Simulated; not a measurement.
# Collinear magnetic orders of GdCl3, part 2 of 2

Does GdCl3 prefer parallel or opposed moments?

Plane-wave spin-polarised DFT; first run at PBE with U = 3.6 eV on Gd f; each input names its own settings.

So far. Step 3 (Run 2 (antiferro +−)): The run ends antiferromagnetic, with moments up to 6.97 μB, 0.266 meV an atom above the first run in free energy. Step 4 (Start 3: antiferro q=(0,1/2,0) +−−+): The run ends antiferromagnetic, with moments up to 6.97 μB, 0.171 meV an atom above the first run in free energy.

## 5. Run 4 (antiferro q=(0,0,1/2) +−+−)

Level of this step: PBE with U = 3.6 eV on Gd f; plane-wave spin-polarised DFT, collinear, default PAW files, self-consistent single point.

A self-consistent run from these starting moments shows which magnetic state they lead to.

The cell is doubled to 16 atoms to hold this order.

This run holds the same structure in another cell (b 14.726 → 7.363 Å, c 4.105 → 8.210 Å).

Contents of input.yaml:

```yaml
crystal:
  lattice:
    - [7.363, 0.0, 0.0]
    - [-3.6815, 6.3765450481, 0.0]
    - [0.0, 0.0, 8.21]
  atoms:
    - { symbol: Gd, position: [0.3333333333, 0.6666666667, 0.125], spin: 7.0 }
    - { symbol: Gd, position: [0.3333333333, 0.6666666667, 0.625], spin: -7.0 }
    - { symbol: Gd, position: [0.6666666667, 0.3333333333, 0.375], spin: 7.0 }
    - { symbol: Gd, position: [0.6666666667, 0.3333333333, 0.875], spin: -7.0 }
    - { symbol: Cl, position: [0.39, 0.3027, 0.125] }
    - { symbol: Cl, position: [0.39, 0.3027, 0.625] }
    - { symbol: Cl, position: [0.0873, 0.39, 0.375] }
    - { symbol: Cl, position: [0.0873, 0.39, 0.875] }
    - { symbol: Cl, position: [0.6973, 0.0873, 0.125] }
    - { symbol: Cl, position: [0.6973, 0.0873, 0.625] }
    - { symbol: Cl, position: [0.61, 0.6973, 0.375] }
    - { symbol: Cl, position: [0.61, 0.6973, 0.875] }
    - { symbol: Cl, position: [0.9127, 0.61, 0.125] }
    - { symbol: Cl, position: [0.9127, 0.61, 0.625] }
    - { symbol: Cl, position: [0.3027, 0.9127, 0.375] }
    - { symbol: Cl, position: [0.3027, 0.9127, 0.875] }
magnetization:
  spin_polarized: true
kpoints:
  mp_grid: { grid: [5, 5, 4] }
hamiltonian:
  xc: pbe
  hubbard: { sites: [{ species: Gd, l: f, u_eff: 3.6 }] }
scf:
  occupations: { method: fermi_dirac, width: 0.1 }
checkpoint:
  write: ground.run
  compress: false
  write_wavefunctions: false
  write_every: 100000
```

The run is started by

```bash
$ dft run input.yaml --threads 8 --pin off --max-ram 15360MiB --backend cpu --events-out ev --progress --plain --runs-dir out
```

Numbers of over 12 decimals in the logs are rounded to 6 here.

The log of the run:

```text
[...]
Crystal: 16 atoms, lattice volume = 385.464 Å³
Basis set: ecut = 420 eV, 7575 PW (Γ)
Bands: 112, of which v1, the nominal top of the filled ones, is band 78 counted from 1 (77 counted from 0)
Symmetry: 6 space group operations
[...]
k-points: 19 of 100
[...]
Free energy (F): -50318.368712 eV
[...]
Internal energy: -50318.368712 eV  (E = F + TS)
E sigma→0 (E₀):  -50318.368712 eV
Entropy (-TS):   -0.000000 eV (-0.000 meV/atom)
Fermi energy:    6.890980 eV
[...]
Occupation matrices written to <dir>
[key lines of the parts left out:]
SCF converged after 15 iterations (8 of them in the search for the orbital order of the open f shells)
Magnetization: 0.0000 μB (78.0000 up, 78.0000 down)
```

Elapsed: 48 s, on 8 threads of Arm Neoverse V2, shared host; peak memory 2.6 GiB.

The run ends antiferromagnetic, with moments up to 6.97 μB.

## 6. Run 5 (antiferro q=(0,1/2,0) +−+−)

The cell is doubled to 16 atoms to hold this order.

Contents of input.yaml:

```yaml
crystal:
  lattice:
    - [7.363, 0.0, 0.0]
    - [-7.363, 12.7530900962, 0.0]
    - [0.0, 0.0, 4.105]
  atoms:
    - { symbol: Gd, position: [0.3333333333, 0.3333333334, 0.25], spin: 7.0 }
    - { symbol: Gd, position: [0.3333333333, 0.8333333333, 0.25], spin: -7.0 }
    - { symbol: Gd, position: [0.6666666667, 0.1666666666, 0.75], spin: 7.0 }
    - { symbol: Gd, position: [0.6666666667, 0.6666666666, 0.75], spin: -7.0 }
    - { symbol: Cl, position: [0.39, 0.15135, 0.25] }
    - { symbol: Cl, position: [0.39, 0.65135, 0.25] }
    - { symbol: Cl, position: [0.0873, 0.195, 0.75] }
    - { symbol: Cl, position: [0.0873, 0.695, 0.75] }
    - { symbol: Cl, position: [0.6973, 0.04365, 0.25] }
    - { symbol: Cl, position: [0.6973, 0.54365, 0.25] }
    - { symbol: Cl, position: [0.61, 0.34865, 0.75] }
    - { symbol: Cl, position: [0.61, 0.84865, 0.75] }
    - { symbol: Cl, position: [0.9127, 0.305, 0.25] }
    - { symbol: Cl, position: [0.9127, 0.805, 0.25] }
    - { symbol: Cl, position: [0.3027, 0.45635, 0.75] }
    - { symbol: Cl, position: [0.3027, 0.95635, 0.75] }
magnetization:
  spin_polarized: true
kpoints:
  mp_grid: { grid: [5, 3, 7] }
hamiltonian:
  xc: pbe
  hubbard: { sites: [{ species: Gd, l: f, u_eff: 3.6 }] }
scf:
  occupations: { method: fermi_dirac, width: 0.1 }
checkpoint:
  write: ground.run
  compress: false
  write_wavefunctions: false
  write_every: 100000
```

The log of the run:

```text
[...]
Crystal: 16 atoms, lattice volume = 385.464 Å³
Basis set: ecut = 420 eV, 7535 PW (Γ)
Bands: 112, of which v1, the nominal top of the filled ones, is band 78 counted from 1 (77 counted from 0)
Symmetry: 4 space group operations
[...]
k-points: 32 of 105
[...]
Free energy (F): -50318.368023 eV
[...]
Internal energy: -50318.368023 eV  (E = F + TS)
E sigma→0 (E₀):  -50318.368023 eV
Entropy (-TS):   -0.000000 eV (-0.000 meV/atom)
Fermi energy:    6.889672 eV
[...]
Occupation matrices written to <dir>
[key lines of the parts left out:]
SCF converged after 16 iterations (8 of them in the search for the orbital order of the open f shells)
Magnetization: -0.0000 μB (78.0000 up, 78.0000 down)
```

Elapsed: 99 s, on 8 threads; peak memory 3.4 GiB.

The run ends antiferromagnetic, with moments up to 6.97 μB, 0.0824 meV an atom above the first run in free energy.

## 7. Energies of the orders

Lowest of the starts tried; no proof of the ground state. Ranking, by row:

| typed order | final state | order kept | energy over the lowest (meV an atom) | energy (meV a magnetic atom) | largest moment (μB) | net moment (μB a cell) | atoms |
| --- | --- | --- | --- | --- | --- | --- | --- |
| ferro ++ | ferromagnetic | yes | 0 | 0 | 6.974 | 14 | 8 |
| antiferro q=(0,0,1/2) +-+- | antiferromagnetic | yes | 0.039 | 0.157 | 6.973 | 0 | 16 |
| antiferro q=(0,1/2,0) +-+- | antiferromagnetic | yes | 0.082 | 0.329 | 6.973 | 0 | 16 |
| antiferro q=(0,1/2,0) +--+ | antiferromagnetic | yes | 0.171 | 0.684 | 6.973 | 0 | 16 |
| antiferro +- | antiferromagnetic | yes | 0.266 | 1.063 | 6.972 | 0 | 8 |

## 8. Against a Heisenberg model

Couplings from a run on the lowest state (constrained moments), for some of the shells:

| pair | distance (Å) | mean J (meV) | range within the shell (meV) |
| --- | --- | --- | --- |
| Gd–Gd | 4.11 | -0.104 | 0 |
| Gd–Gd | 4.72 | 0.0895 | 0 |
| Gd–Gd | 7.36 | -0.00101 | 0 |
| Gd–Gd | 7.48 | 0.00215 | 0 |
| Gd–Gd | 8.21 | -1.5e-4 | 0 |
| Gd–Gd | 8.43 | -0.00107 | 0 |
| Gd–Gd | 8.75 | 1.0e-5 | 0 |
| Gd–Gd | 10.50 | -2.0e-5 | 0 |

With E = −Σ J e·e over ordered pairs, summed pair by pair out to 11.11 Å, the orders cost (meV a magnetic atom):

| typed order | self-consistent | from the couplings |
| --- | --- | --- |
| ferro ++ | 0.0 | 0.0 |
| antiferro q=(0,0,1/2) +-+- | 0.2 | 0.1 |
| antiferro q=(0,1/2,0) +-+- | 0.3 | 0.3 |
| antiferro q=(0,1/2,0) +--+ | 0.7 | 0.7 |
| antiferro +- | 1.1 | 1.1 |

## 9. Outcome

```json
{"lowest state found": "ferromagnetic (typed ferro ++)", "largest site moment in that state": "6.97 μB", "net moment a cell in that state": "14 μB", "next state": "antiferromagnetic, 0.157 meV a magnetic atom higher"}
```

In words: Of the runs that finished, the ferromagnetic state from the start «ferro ++» lies lowest, with moments up to 6.97 μB, 0.16 meV a magnetic atom below the next, an antiferromagnetic state. The two lowest states lie so close that the mesh, the functional or spin–orbit coupling could swap them. The moments on Gd change by no more than 1 % between the orders, so they keep their size. A coupling run on the lowest state with moments reads a negative rotation (-0.085 meV a cell at q = (0.00, 0.00, 0.29) of its cell, a point of a coarse mesh), so another order, collinear or not, may lie lower; for orders in the ranking the self-consistent energies outweigh this reading. The couplings rank the orders as the self-consistent runs do; the largest miss is 0.0490 meV, on an order at 0.157 meV.

What this leaves open: The k meshes of the cells are not all equivalent, which blurs small differences. Only the starts of this study were tried; further patterns, canted and longer-period orders are not in the ranking. The cell is a database entry; whether it is the phase that this substance takes at low temperature was not checked, so the results belong to this structure alone. The 4f shell is half filled, so it carries no orbital moment to first order.

[Logs and program files are shortened in this print: banners, set-up blocks, solver, clock and traceback lines can be left out without a mark of their own.]

[Logs are printed without paths, hosts, clocks, repeated set-up lines and the standing remarks that a program may print on its own settings, such as how far it seeks lower states.]

[Hosts, paths, dates, database ids (printed as entryN), source tags and the programs' standing remarks are cut or masked in the printed files.]

[Where a cell is said to come from a database of computed structures, the database is the Materials Project.]
